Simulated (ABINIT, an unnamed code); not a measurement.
Planning a run of ABINIT 10.8.3.22 (patched build) on RbBH4 (F-43m). The input:

```
acell 3*1.0 Angstrom
rprim 
  -0.000000000000 3.453240220000 3.453240220000
  3.453240220000 -0.000000000000 3.453240220000
  3.453240220000 3.453240220000 -0.000000000000
ntypat 3
znucl 37 5 1
natom 6
typat 1 2 3 3 3 3
xred 
  0.000000000000 0.000000000000 0.000000000000
  0.500000000000 0.500000000000 0.500000000000
  0.602415200000 0.602415200000 0.602415200000
  0.192754400000 0.602415200000 0.602415200000
  0.602415200000 0.602415200000 0.192754400000
  0.602415200000 0.192754400000 0.602415200000
pp_dirpath "pseudos"
pseudos "Rb.upf, B.upf, H.upf"
ecut 34
ngkpt 2 2 2
nshiftk 1
shiftk 0 0 0
kptopt 1
chksymbreak 0
istwfk *1
occopt 1
irdwfk 1
optdriver 3
nband 141
ecuteps 6.5
inclvkb 2
awtr 1
symchi 1
indata_prefix "in"
outdata_prefix "out"
tmpdata_prefix "tmp"
```

```sh
abinit run.abi > log
```

Question: Estimate wall time and host memory on 1 MPI rank of Arm Neoverse V1, shared host.

It took 21 s; on shared hardware allow 10 s to 42 s. Peak host memory was 0.43 GiB.

[Paths, hosts, dates, memory and timing lines, banners, echoed tables and standing remarks are left out of the program output.]

[Logs are printed without paths, hosts, clocks, repeated set-up lines and the standing remarks that a program may print on its own settings, such as how far it seeks lower states.]

[Runs of the session that timed out or met a known fault of the program may be left out.]

[Hosts, paths, dates, database ids (printed as entryN), source tags and the programs' standing remarks are cut or masked in the printed files.]

[G0W0 gaps are taken among the corrected bands and points alone; a level outside them can change the order at an edge.]

[Where the unnamed code stands beside ABINIT at settings called matched, ABINIT's density can come from a denser mesh and the files from another edition; pairs whose starting gaps differed by over 0.03 eV were left out, so agreement reads better than it is.]
